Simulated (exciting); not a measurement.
# Core excitons at the S K edge of GaS, part 2 of 2

Aim: the S K absorption edge of GaS with the electron–hole interaction treated explicitly, and what each term of the kernel does.

exciting sodium; X-ray absorption, core-level Bethe-Salpeter equation, exchange and statically screened direct term, Tamm-Dancoff, all-electron LAPW+lo LDA.

So far. Step 6 (Exchange alone): Maxima (height): 1.3 eV (0.55), 4.9 eV (0.36), 6.0 eV (0.35), 7.5 eV (0.39) and 8.7 eV (0.31); 3 lower ones aren't listed. The spectrum is that of the independent-particle run within 1 %. Step 8 (Local-field cutoff): Wall time by task: xsgeneigvec 6.3 s, screen 4.3 min, scrcoulint 6.1 min, exccoulint 4.4 min, bse 4 s.

### Step 8. Local-field cutoff (continued)

Against the singlet run the r.m.s. difference is 2 %. The first bright state moves from -1.08 to -1.04 eV. 

```csv
E (eV),first run,this run
-5.0,0.02,0.02
-4.0,0.03,0.03
-3.0,0.06,0.06
-2.0,0.17,0.16
-1.0,0.86,0.85
0.0,0.65,0.65
1.0,0.30,0.30
2.0,0.27,0.27
3.0,0.31,0.30
4.0,0.37,0.37
5.0,0.34,0.34
6.0,0.34,0.34
7.0,0.28,0.28
8.0,0.22,0.22
9.0,0.17,0.17
10.0,0.15,0.16
11.0,0.15,0.15
12.0,0.16,0.16
13.0,0.20,0.21
14.0,0.17,0.17
15.0,0.17,0.17
16.0,0.15,0.16
17.0,0.15,0.15
```

### Step 9. Shipped basis

Changed against the first singlet run: added local orbitals (Ha) from 0.9 to none.

Input file input.xml:

```
<input>
  <title>GaS</title>
  <structure speciespath="." autormt="false" epslat="1.0e-5">
    <crystal>
      <basevect>3.4049545395 1.9658514199 15.0975993018</basevect>
      <basevect>-3.4049545395 1.9658514199 15.0975993018</basevect>
      <basevect>0.0000000000 -3.9317028399 15.0975993018</basevect>
    </crystal>
    <species speciesfile="Ga.xml" rmt="2.233">
      <atom coord="0.0508241900 0.0508241900 0.0508241900"/>
      <atom coord="0.9491758100 0.9491758100 0.9491758100"/>
    </species>
    <species speciesfile="S.xml" rmt="2.052">
      <atom coord="0.7619481300 0.7619481300 0.7619481300"/>
      <atom coord="0.2380518700 0.2380518700 0.2380518700"/>
    </species>
  </structure>
  <groundstate do="skip" xctype="LDA_PW" ngridk="3 3 3" rgkmax="7" gmaxvr="14" nempty="8" swidth="0.001" maxscl="100" epsengy="1e-5"/>
  <xs xstype="BSE" ngridk="3 3 3" ngridq="3 3 3" vkloff="0.097 0.273 0.493" rgkmax="7" nempty="35" gqmax="3" lmaxapwwf="5" lmaxemat="2" broad="0.01654" tevout="true">
    <energywindow intv="87.468 89.085" points="439"/>
    <screening screentype="full" nempty="60"/>
    <BSE xas="true" xasspecies="2" xasatom="1" xasedge="K" bsetype="singlet" nstlxas="1 31"/>
    <qpointset>
      <qpoint>0 0 0</qpoint>
    </qpointset>
    <plan>
      <doonly task="xsgeneigvec"/>
      <doonly task="writepmatxs"/>
      <doonly task="scrgeneigvec"/>
      <doonly task="scrwritepmat"/>
      <doonly task="screen"/>
      <doonly task="scrcoulint"/>
      <doonly task="exccoulint"/>
    </plan>
  </xs>
</input>
```

Input file input.xml for the last start (plan only):

```
  <plan>
    <doonly task="bse"/>
  </plan>
```

Started as:

```console
$ OMP_NUM_THREADS=1 mpirun -n 4 exciting
$ OMP_NUM_THREADS=4 exciting
```

Numbers of over 12 decimals in the logs are rounded to 6 here.

Output:

```text
| EXCITING SODIUM started for task xsgeneigvec ( 301)                          =
One-shot GS runs for BSE calculations
One-shot GS runs for k+qmt/2 grids
Info(xsgeneigvec): Generating eigenvectors for Q-point      1
Info(xsgeneigvec): Generation of eigenvectors finished
| EXCITING SODIUM started for task writepmatxs ( 320)                          =
Info(writepmatxs): Momentum matrix elements finished
| EXCITING SODIUM started for task scrgeneigvec ( 401)                         =
One-shot GS runs for BSE calculations
One-shot GS runs for k+qmt/2 grids
[...]
Info(setup_bse_block): Setting up RR part of hamiltonian
Info(setup_bse_block): Singlet spin state
Info(bse): Diagonalizing RR Hamiltonian (TDA)
Info(bse): Invoking Lapack routine ZHEEVR
      1674 eigen solutions found in the interval:
         i1=       1 i2=    1674
Info(bse): Writing excition energies and oscillator strengths to text file.
Info(makespectrum_dist): Making spectrum using formula for coupling with time reversed AR basis.
Info(makespectrum_dist): Using formalism for vanishing momentum transfer.
Info(writederived): Writing quantities derived from the macroscopic dielectric function.
Info(bselauncher): Spectrum finished for iqmt=  1
Info(bselauncher): All done for BSE type singlet
```

Elapsed: 11 min, on 4 MPI ranks of Arm Neoverse V2, shared host.

The spectrum differs from the singlet run by 7 % r.m.s. The first bright state moves from -1.08 to -0.98 eV. The lowest bare transition of this run lies at 0.46 eV, against 0.35. The linearised basis grows poor far above its energy parameter.

```csv
E (eV),first run,this run
-5.0,0.02,0.02
-4.0,0.03,0.03
-3.0,0.06,0.06
-2.0,0.17,0.15
-1.0,0.86,0.78
0.0,0.65,0.70
1.0,0.30,0.31
2.0,0.27,0.26
3.0,0.31,0.28
4.0,0.37,0.37
5.0,0.34,0.32
6.0,0.34,0.33
7.0,0.28,0.27
8.0,0.22,0.21
9.0,0.17,0.17
10.0,0.15,0.15
11.0,0.15,0.14
12.0,0.16,0.15
13.0,0.20,0.19
14.0,0.17,0.17
15.0,0.17,0.16
16.0,0.15,0.14
17.0,0.15,0.14
```

### Step 10. The levels of theory side by side

```csv
level,curve passes 0.15 (eV),highest maximum (eV),its height
IP,0.1,1.3,0.55
RPA,0.1,1.3,0.55
singlet,-2.1,-0.7,1.00
```

```csv
E (eV),IP,RPA,singlet
-5.0,0.01,0.01,0.02
-4.0,0.01,0.01,0.03
-3.0,0.02,0.02,0.06
-2.0,0.02,0.02,0.17
-1.0,0.04,0.04,0.86
0.0,0.14,0.14,0.65
1.0,0.50,0.50,0.30
2.0,0.40,0.40,0.27
3.0,0.26,0.26,0.31
4.0,0.26,0.26,0.37
5.0,0.36,0.36,0.34
6.0,0.35,0.35,0.34
7.0,0.36,0.36,0.28
8.0,0.33,0.33,0.22
9.0,0.31,0.31,0.17
10.0,0.27,0.27,0.15
11.0,0.21,0.21,0.15
12.0,0.18,0.18,0.16
13.0,0.18,0.18,0.20
14.0,0.26,0.26,0.17
15.0,0.23,0.23,0.17
16.0,0.26,0.26,0.15
17.0,0.22,0.22,0.15
```

### Step 11. What came out

```json
{
  "absorber and edge": "S K, atom 3",
  "surroundings": "3 Ga at 2.34 Å (pyramidal, site symmetry 3m)",
  "first bright state": "-1.08 eV from the Kohn–Sham onset, on this mesh",
  "highest maximum": "-0.7 eV",
  "cost of the BSE run": "12 min on 4 MPI ranks of Arm Neoverse V2, shared host; the last task ran on as many threads"
}
```

In words: Is a core exciton bound? Yes on this mesh: the first bright state (over 5 % of the brightest) lies at -1.08 eV from the Kohn–Sham onset and at -1.43 eV from the lowest bare transition of its own mesh. Changing the half width (eV) from 0.45 to 1.35 alters the spectrum by 32 % r.m.s. Changing the cutoff of the screened term (bohr⁻¹) from 3 to 4 alters the spectrum by 2 % r.m.s. Changing the added local orbitals (Ha) from 0.9 to none alters the spectrum by 7 % r.m.s. Exchange alone changes the independent-particle spectrum by 0.1 % r.m.s. A mesh of 27 points doesn't converge binding energies, and fine structure above the first lines is partly noise of the mesh. The kernel cutoff is low for a compact core orbital, so the effect of exchange is a lower bound. The zero comes from the unshifted 3×3×3 ground-state mesh; it is exact only where the band minimum lies on that mesh. The Kohn–Sham onset, 2392 eV, is no photon energy (tabulated edge of the element: 2472 eV): the scale needs a rigid shift. No quasiparticle correction widens the gap or stretches the bands. Vibrations and energy-dependent lifetimes are left out. The structure is a Materials Project entry, computed there, and may be a hypothetical form.

[Banner, clock and machine lines of the logs are left out without a mark of their own.]

[Logs are printed without paths, hosts, clocks, repeated set-up lines and the standing remarks that a program may print on its own settings, such as how far it seeks lower states.]

[Hosts, paths, dates, database ids (printed as entryN), source tags and the programs' standing remarks are cut or masked in the printed files.]
